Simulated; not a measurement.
## S_P (0) in a 40-atom cell of P4Ru (P2_1/c)

How does the lattice of P4Ru (P2_1/c) respond to S_P at charge 0, and which states lie at the filling edge? The model is a cell of 40 host atoms with 1 P taken out and 1 S put in.

Method: plane-wave PAW DFT, PBEsol; relaxation and single points of a defect supercell.

Most raw output is cut from this account.

## 1. The starting structure

The cell holds 40 atoms: 31 P, 1 S and 8 Ru. Its edges and angles: a = 10.220 Å, b = 9.100 Å, c = 10.220 Å, α = 122.6°, β = 125.8°, γ = 85.8°. It derives from P4Ru (space group P2_1/c). Nearest the centre at fractional (0.722, 0.770, 0.740): S16 at 0.00 Å, P20 at 2.18 Å, P23 at 2.19 Å, Ru36 at 2.35 Å, Ru37 at 2.36 Å, P10 at 3.06 Å, P12 at 3.06 Å, P32 at 3.22 Å.

Screening for the image-charge correction: ε∞ = principal values (17.70, 18.71, 19.61), ε0 = principal values (21.50, 23.86, 24.71), computed on the host (DFPT, PBEsol).

The cell's shortest repeat is 9.1 Å.

Spin is on, and the cell's moment is fixed at 1 μB.

## 2. Geometry, PBEsol

The atoms start from small random displacements. Forces are taken at the zone centre alone. The electron count is odd, so at least one spin is unpaired; this run locks the moment at 1 μB.

The input, q0_M1.relax/input.yaml:

```yaml
crystal:
  lattice:
    - [-5.82470185, 4.6579834, 6.98691031]
    - [3.49999302, -4.6579834, 6.99059165]
    - [5.82470185, 4.6579834, -6.98691031]
  atoms:
    - { symbol: P, position: [0.03016616, 0.01976749, 0.7980737] }
    - { symbol: P, position: [0.03016616, 0.51976749, 0.2980737] }
    - { symbol: P, position: [0.53016616, 0.01976749, 0.2980737] }
    - { symbol: P, position: [0.53016616, 0.51976749, 0.7980737] }
    - { symbol: P, position: [0.27830621, 0.23023251, 0.26039866] }
    - { symbol: P, position: [0.27830621, 0.73023251, 0.76039866] }
    - { symbol: P, position: [0.77830621, 0.23023251, 0.76039866] }
    - { symbol: P, position: [0.77830621, 0.73023251, 0.26039866] }
[... 28 atom lines left out ...]
    - { symbol: Ru, position: [0.0, 0.0, 0.0] }
    - { symbol: Ru, position: [0.0, 0.5, 0.5] }
    - { symbol: Ru, position: [0.5, 0.0, 0.5] }
    - { symbol: Ru, position: [0.5, 0.5, 0.0] }
  supercell: [1, 1, 1]
  defects: [{ substitution: { at: 15, symbol: S } }]
basis:
  ecutwfc: 420
  xc_grid: 2
hamiltonian:
  xc: pbesol
kpoints:
  mp_grid: { grid: [1, 1, 1] }
magnetization:
  spin_polarized: true
  initial_magnetization: 1
  spin_locking: { lock_magnetization: hard }
scf:
  occupations: { method: fixed }
  max_iter: 100
output:
  forces: true
  charged_corrections:
    epsilon: [[18.16, 0.0, 0.5], [0.0, 19.61, 0.0], [0.5, 0.0, 18.25]]
    static_epsilon: [[23.64, 0.0, 0.68], [0.0, 24.71, 0.0], [0.68, 0.0, 21.72]]
relax:
  f_tol: 0.01
  max_steps: 80
  random_displacement: { seed: 6644 }
checkpoint:
  write: "../q0_M1.relax.run"
  compress: false
  write_wavefunctions: true
  write_every: 100000
```

Started as:

```sh
> dft run input.yaml --threads 2 --pin off --max-ram 3768MiB --backend cpu --events-out ev --progress --plain --runs-dir out
```

Elapsed: 1.8 min, on 2 threads of Arm Neoverse V2, shared host; peak memory 1 GiB.

The steps of the relaxation:

| step | energy less that of the first step (eV) | largest force component (eV/Å) |
| --- | --- | --- |
| 1 | 0.0000 | 1.8966 |
| 2 | -1.1357 | 0.7290 |
| 3 | -1.5370 | 0.2039 |
| 4 | -1.5468 | 0.1405 |
| 5 | -1.5574 | 0.1181 |
| 6 | -1.5588 | 0.0221 |
| 7 | -1.5591 | 0.0110 |
| 8 | -1.5593 | 0.0076 |

The atoms that moved most (Å, from the sites as typed, ahead of the random displacement, the mean shift of all atoms taken out):

| atom | dx | dy | dz | length |
| --- | --- | --- | --- | --- |
| P20 | -0.049 | -0.077 | 0.041 | 0.100 |
| S16 | -0.077 | -0.044 | 0.020 | 0.091 |
| P28 | 0.014 | 0.063 | 0.011 | 0.066 |
| P29 | -0.026 | 0.039 | 0.017 | 0.050 |
| P27 | 0.035 | 0.032 | -0.007 | 0.048 |
| P21 | 0.022 | -0.042 | -0.004 | 0.048 |
| P1 | -0.008 | 0.032 | 0.034 | 0.048 |
| P8 | 0.018 | 0.032 | -0.027 | 0.046 |

Final coordinates:

```xyz
40
Lattice="-5.8247 4.6580 6.9869 3.5000 -4.6580 6.9906 5.8247 4.6580 -6.9869" Properties=species:S:1:pos:R:3 pbc="T T T"
P     4.5349    3.7942   -5.1983
P     3.3748   -0.8729    1.7781
P    -1.2889    3.7924    1.7700
P     3.3729    3.7772    1.7649
P     0.7094    1.4419    1.6987
P     5.3610    1.4659    1.7347
P     0.7278    6.1167    1.7044
P    -0.4427    1.4651    8.6906
P     0.1350    0.8585    5.1925
P     4.8041    0.8598    5.2038
P     0.1347    5.5284    5.2275
P    -1.0372    0.8574   12.1815
P     3.9582    3.1913   -1.7255
P     2.7934   -1.4643    5.2692
P    -1.8643    3.2016    5.2736
S     2.7223    3.1734    5.2706
P     2.9839    1.5814   -0.6295
P     7.6568    1.5914   -0.6058
P     2.9957    6.2399   -0.6252
P     1.7924    1.5394    6.4133
P     1.1016   -0.7544    4.0979
P     5.7591   -0.7506    4.0975
P     1.0607    3.9237    4.0877
P    -0.0565   -0.7487   11.0873
P     1.6791    3.0601    0.5933
P     0.5123   -1.5884    7.6107
P    -4.1292    3.0659    7.5875
P     0.5124    3.0965    7.6076
P     3.5583    5.4011   -4.0938
P     2.4030    0.7276    2.8744
P    -2.2537    5.4045    2.8676
P     2.4248    5.3990    2.8668
Ru    5.2533    2.3197   -3.4977
Ru    4.0769   -2.3347    3.4910
Ru   -0.5540    2.3345    3.4888
Ru    4.0812    2.3221    3.4787
Ru   -0.0010   -0.0002    0.0041
Ru    4.6558    0.0168    0.0130
Ru   -0.0009    4.6620   -0.0180
Ru   -1.1579   -0.0082    6.9814
```

The largest force component ends at 0.0076 eV/Å, within the tolerance of 0.01 eV/Å. The energy fell by 1.56 eV, counted from the randomly displaced start.

Neighbours of S16 at the end:

| atom | distance (Å) |
| --- | --- |
| P23 | 2.173 |
| P20 | 2.200 |
| Ru37 | 2.404 |
| Ru36 | 2.405 |
| P10 | 3.113 |
| P12 | 3.123 |
| P28 | 3.217 |
| P32 | 3.289 |
| P24 | 3.345 |

## 3. Single point

This run also reports how far each state near the gap is spread, and the spin density at the nuclei.

The input, q0_M1.point/input.yaml:

```yaml
crystal:
  checkpoint: "../q0_M1.relax.run"
  host: checkpoint
basis:
  ecutwfc: 420
  xc_grid: 2
hamiltonian:
  xc: pbesol
kpoints:
  mp_grid: { grid: [1, 1, 1] }
magnetization:
  spin_polarized: true
  initial_magnetization: 1
  spin_locking: { lock_magnetization: hard }
scf:
  occupations: { method: fixed }
  max_iter: 100
output:
  forces: true
  eigenvalues: true
  charged_corrections:
    epsilon: [[18.16, 0.0, 0.5], [0.0, 19.61, 0.0], [0.5, 0.0, 18.25]]
    static_epsilon: [[23.64, 0.0, 0.68], [0.0, 24.71, 0.0], [0.68, 0.0, 21.72]]
    defect_position: [0.721182, 0.767819, 0.737443]
  eigenstates: { localisation: true }
  populations: true
  efg: {}
checkpoint:
  read: "../q0_M1.relax.run"
  write: "../q0_M1.point.run"
  compress: false
  write_wavefunctions: false
  write_every: 100000
```

The job ended after 20 s (2 threads; peak memory 0.98 GiB).

From eigenstates.tsv, first k-point; energies on the run's zero. The participation number counts the atoms that a state is spread over, of 40; bands count from 0.

| spin | band | energy (eV) | occupation | participation | largest share on | share |
| --- | --- | --- | --- | --- | --- | --- |
| down | 138 | 11.087 | 1.00 | 21.3 | Ru38 | 0.09 |
| down | 139 | 11.115 | 1.00 | 31.4 | Ru33 | 0.06 |
| down | 140 | 11.131 | 1.00 | 23.9 | Ru39 | 0.09 |
| down | 141 | 11.281 | 1.00 | 15.9 | Ru33 | 0.10 |
| down | 142 | 11.812 | 1.00 | 31.8 | P15 | 0.05 |
| down | 143 | 11.883 | 1.00 | 31.8 | P12 | 0.05 |
| down | 144 | 12.573 | 0.00 | 33.2 | P20 | 0.06 |
| down | 145 | 12.778 | 0.00 | 14.5 | Ru35 | 0.14 |
| down | 146 | 12.793 | 0.00 | 16.6 | Ru38 | 0.14 |
| down | 147 | 12.806 | 0.00 | 22.9 | Ru39 | 0.09 |
| down | 148 | 12.823 | 0.00 | 15.8 | Ru37 | 0.13 |
| up | 139 | 11.101 | 1.00 | 26.2 | Ru35 | 0.08 |
| up | 140 | 11.121 | 1.00 | 21.5 | Ru39 | 0.10 |
| up | 141 | 11.276 | 1.00 | 15.9 | Ru33 | 0.10 |
| up | 142 | 11.803 | 1.00 | 31.8 | P15 | 0.05 |
| up | 143 | 11.874 | 1.00 | 31.8 | P12 | 0.05 |
| up | 144 | 12.470 | 1.00 | 32.9 | P20 | 0.06 |
| up | 145 | 12.753 | 0.00 | 14.6 | Ru35 | 0.15 |
| up | 146 | 12.763 | 0.00 | 11.7 | Ru38 | 0.17 |
| up | 147 | 12.782 | 0.00 | 19.9 | Ru37 | 0.11 |
| up | 148 | 12.803 | 0.00 | 16.5 | Ru37 | 0.12 |
| up | 149 | 13.351 | 0.00 | 34.4 | P20 | 0.06 |

Under PBEsol at the zone centre alone, the highest filled state is spin up, spread over 33 of 40 atoms, and the lowest empty one, 0.10 eV above it, is spin down, spread over 33 of 40 atoms.

Valence electrons by atom (Löwdin), nearest atoms first, with the excess over far atoms of the same element, which can also hold differences between inequivalent host sites (the log counts sites from 0):

| atom | distance from the centre (Å) | electrons | excess |
| --- | --- | --- | --- |
| S16 | 0.09 | 5.915 | - |
| P23 | 2.21 | 4.738 | -0.126 |
| P20 | 2.28 | 4.757 | -0.108 |
| Ru37 | 2.36 | 16.061 | -0.008 |
| Ru36 | 2.37 | 16.060 | -0.009 |
| P12 | 3.04 | 4.953 | 0.089 |
| P10 | 3.10 | 4.952 | 0.088 |
| P32 | 3.25 | 4.798 | -0.067 |

The atoms' spheres hold 0.38 of the 1 μB, none over 0.04 μB.

Contact couplings A = (2/3) μ0 ge μB gN μN ρs / (2S h), for each element's most abundant magnetic isotope:

| atom | isotope | distance from the centre (Å) | contact spin density (e/Å³) | A (MHz) |
| --- | --- | --- | --- | --- |
| P8 | 31P | 5.04 | 0.890 | 238.8 |
| P15 | 31P | 4.66 | 0.758 | 203.4 |
| P12 | 31P | 3.04 | 0.740 | 198.6 |
| P3 | 31P | 5.40 | 0.726 | 194.7 |
| P7 | 31P | 4.12 | 0.701 | 188.2 |
| P10 | 31P | 3.10 | 0.698 | 187.2 |
| P11 | 31P | 3.52 | 0.632 | 169.7 |
| P9 | 31P | 3.56 | 0.595 | 159.6 |
| P1 | 31P | 3.62 | 0.570 | 153.0 |
| P2 | 31P | 5.40 | 0.533 | 143.1 |

## 4. A twin run

The first relaxation is repeated from another random start, with a change in its input.

The input, q0_M1.try0/input.yaml:

```yaml
crystal:
  lattice:
    - [-5.82470185, 4.6579834, 6.98691031]
    - [3.49999302, -4.6579834, 6.99059165]
    - [5.82470185, 4.6579834, -6.98691031]
  atoms:
    - { symbol: P, position: [0.03016616, 0.01976749, 0.7980737] }
    - { symbol: P, position: [0.03016616, 0.51976749, 0.2980737] }
[... 7 atom lines left out ...]
    - { symbol: P, position: [0.46983384, 0.98023251, 0.7019263] }
[... 1 atom line left out ...]
    - { symbol: P, position: [0.96983384, 0.98023251, 0.2019263] }
[... 3 atom lines left out ...]
    - { symbol: P, position: [0.72169379, 0.76976749, 0.73960134] }
[... 1 atom line left out ...]
    - { symbol: P, position: [0.13012767, 0.76726427, 0.98503912] }
[... 1 atom line left out ...]
    - { symbol: P, position: [0.63012767, 0.76726427, 0.48503912] }
[... 2 atom lines left out ...]
    - { symbol: P, position: [0.71777485, 0.48273573, 0.6128634] }
    - { symbol: P, position: [0.71777485, 0.98273573, 0.1128634] }
[... 2 atom lines left out ...]
    - { symbol: P, position: [0.86987233, 0.23273573, 0.01496088] }
    - { symbol: P, position: [0.86987233, 0.73273573, 0.51496088] }
[... 3 atom lines left out ...]
    - { symbol: P, position: [0.78222515, 0.51726427, 0.8871366] }
[... 3 atom lines left out ...]
    - { symbol: Ru, position: [0.5, 0.75, 0.75] }
    - { symbol: Ru, position: [0.0, 0.0, 0.0] }
[... 2 atom lines left out ...]
    - { symbol: Ru, position: [0.5, 0.5, 0.0] }
  supercell: [1, 1, 1]
  defects: [{ substitution: { at: 15, symbol: S } }]
basis:
  ecutwfc: 420
  xc_grid: 2
hamiltonian:
  xc: pbesol
kpoints:
  mp_grid: { grid: [1, 1, 1] }
magnetization:
  spin_polarized: true
  initial_magnetization: 1
scf:
  occupations: { method: fermi_dirac, width: 0.01 }
  max_iter: 100
output:
  forces: true
  charged_corrections:
    epsilon: [[18.16, 0.0, 0.5], [0.0, 19.61, 0.0], [0.5, 0.0, 18.25]]
    static_epsilon: [[23.64, 0.0, 0.68], [0.0, 24.71, 0.0], [0.68, 0.0, 21.72]]
    defect_position: [0.721182, 0.767819, 0.737443]
relax:
  f_tol: 0.01
  max_steps: 40
  random_displacement: { seed: 6743 }
```

Wall time 2.4 min (2 threads); peak memory 1 GiB; 4.3 min of CPU time.

The change under test: free moment. Keys that steer the run, such as step limits, occupations and the start, can differ too, as the input shows.

Step by step:

| step | energy less that of the first step (eV) | largest force component (eV/Å) |
| --- | --- | --- |
| 1 | 0.0000 | 1.7517 |
| 2 | -0.9952 | 0.7642 |
| 3 | -1.3036 | 0.2145 |
| 4 | -1.3198 | 0.0851 |
| 5 | -1.3226 | 0.0251 |
| 6 | -1.3231 | 0.0083 |

The atoms that moved most (Å, from the sites as typed, ahead of the random displacement, the mean shift of all atoms taken out):

| atom | dx | dy | dz | length |
| --- | --- | --- | --- | --- |
| P20 | -0.050 | -0.078 | 0.033 | 0.098 |
| S16 | -0.078 | -0.040 | 0.017 | 0.090 |
| P28 | 0.016 | 0.059 | 0.007 | 0.061 |
| P21 | 0.020 | -0.045 | -0.008 | 0.050 |
| P27 | 0.035 | 0.034 | -0.001 | 0.049 |
| P9 | 0.011 | -0.034 | -0.033 | 0.048 |
| P29 | -0.028 | 0.036 | 0.014 | 0.047 |
| P8 | 0.017 | 0.032 | -0.028 | 0.046 |

The relaxed structure:

```xyz
40
Lattice="-5.8247 4.6580 6.9869 3.5000 -4.6580 6.9906 5.8247 4.6580 -6.9869" Properties=species:S:1:pos:R:3 pbc="T T T"
P     4.5253    3.7885   -5.1850
P     3.3672   -0.8708    1.7931
P    -1.3004    3.7874    1.7831
P     3.3641    3.7798    1.7784
P     0.7006    1.4384    1.7142
P     5.3502    1.4658    1.7457
P     0.7192    6.1137    1.7203
P    -0.4528    1.4638    8.7038
P     0.1224    0.8526    5.2046
P     4.7956    0.8626    5.2182
P     0.1248    5.5224    5.2407
P    -1.0439    0.8591   12.1962
P     3.9509    3.1870   -1.7088
P     2.7824   -1.4639    5.2807
P    -1.8729    3.1980    5.2890
S     2.7113    3.1753    5.2810
P     2.9749    1.5806   -0.6102
P     7.6480    1.5880   -0.5966
P     2.9851    6.2409   -0.6058
P     1.7819    1.5371    6.4189
P     1.0900   -0.7591    4.1082
P     5.7521   -0.7495    4.1163
P     1.0493    3.9204    4.0964
P    -0.0642   -0.7477   11.1032
P     1.6682    3.0610    0.6110
P     0.5023   -1.5914    7.6196
P    -4.1388    3.0663    7.6069
P     0.5046    3.0909    7.6169
P     3.5475    5.3969   -4.0839
P     2.3955    0.7299    2.8907
P    -2.2642    5.3996    2.8811
P     2.4180    5.4013    2.8825
Ru    5.2404    2.3120   -3.4817
Ru    4.0727   -2.3303    3.5030
Ru   -0.5689    2.3260    3.5042
Ru    4.0751    2.3261    3.4892
Ru   -0.0102   -0.0019    0.0179
Ru    4.6484    0.0130    0.0263
Ru   -0.0112    4.6617   -0.0035
Ru   -1.1675   -0.0097    6.9952
```

With the change (free moment) the relaxation ends 0.000 eV above the first, level with it.

From the caveats of place-levels on the PBEsol run of this state at the zone centre alone, each cut to its opening words:

- charge 0 (1 μB): its only k-point is the zone centre, where a defect's energies can be off by tenths of an eV or more
- charge 0 (1 μB): its displacements don't fall off away from the defect: farther atoms stand 0.015 Å off the host's places
- charge 0 (1 μB): flagged: stability check not made

The relaxation ends 33 meV an atom lower than the displaced start, with a largest force component of 0.0083 eV/Å.

## 5. Results

```
charge                                                                 : 0
total moment                                                           : 1.00 μB, locked in the input
energy gained in the first finished relaxation of this state as set up : 1.56 eV, from the randomly displaced start
largest displacement from the ideal sites                              : 0.10 Å
neighbours of S16                                                      : P 2.17, P 2.20, Ru 2.40, Ru 2.40, P 3.11, P 3.12 Å
move of S16 off its site                                               : 0.09 Å
highest filled state at the first k-point                              : spin up, spread over 33 of 40 atoms
lowest empty state at the first k-point                                : 0.10 eV above it, spin down, spread over 33 of 40 atoms
```

**Reading.** At charge 0 the cell relaxes by 1.56 eV from its start (a figure that depends in part on that start) in its first finished relaxation; after the last one (PBEsol) atoms stand up to 0.10 Å from the ideal sites; at the first k-point the highest filled state is spread over 33 of 40 atoms and the lowest empty one lies 0.10 eV above it. place-levels (PBEsol) holds charge 0 at 1 μB, and puts (+1/0) at 0.49 eV and (0/−1) at 0.55 eV above the valence top, with a gap of 0.69 eV. The energy fell by 1.559 eV from the randomly displaced start; against the sites as typed, P20 ends farthest off, by 0.10 Å, once the mean shift is taken out. Under PBEsol the spin or a carrier reads as spread out; as far as it is, those hyperfine couplings shrink as the cell grows and aren't those of a centre alone. With the change (free moment) the relaxation ends 0.000 eV above the first, level with it. What this leaves open: sampling at the zone centre alone can move energies of charged and open-shell states by tenths of an eV or more in cells of this size; PBEsol makes the gap too small and tends to spread out bound carriers; spin–orbit coupling, which can matter with heavy atoms, is left out.

[Logs are printed without paths, hosts, clocks, repeated set-up lines and the standing remarks that a program may print on its own settings, such as how far it seeks lower states.]

[Hosts, paths, dates, database ids (printed as entryN), source tags and the programs' standing remarks are cut or masked in the printed files.]

[A defect's name tells the site on which it was built; relaxed atoms can leave that site.]

[For some hosts the program warned that the k-mesh of the response run may be too coarse for force constants and the static dielectric constant; such warnings are not shown here.]
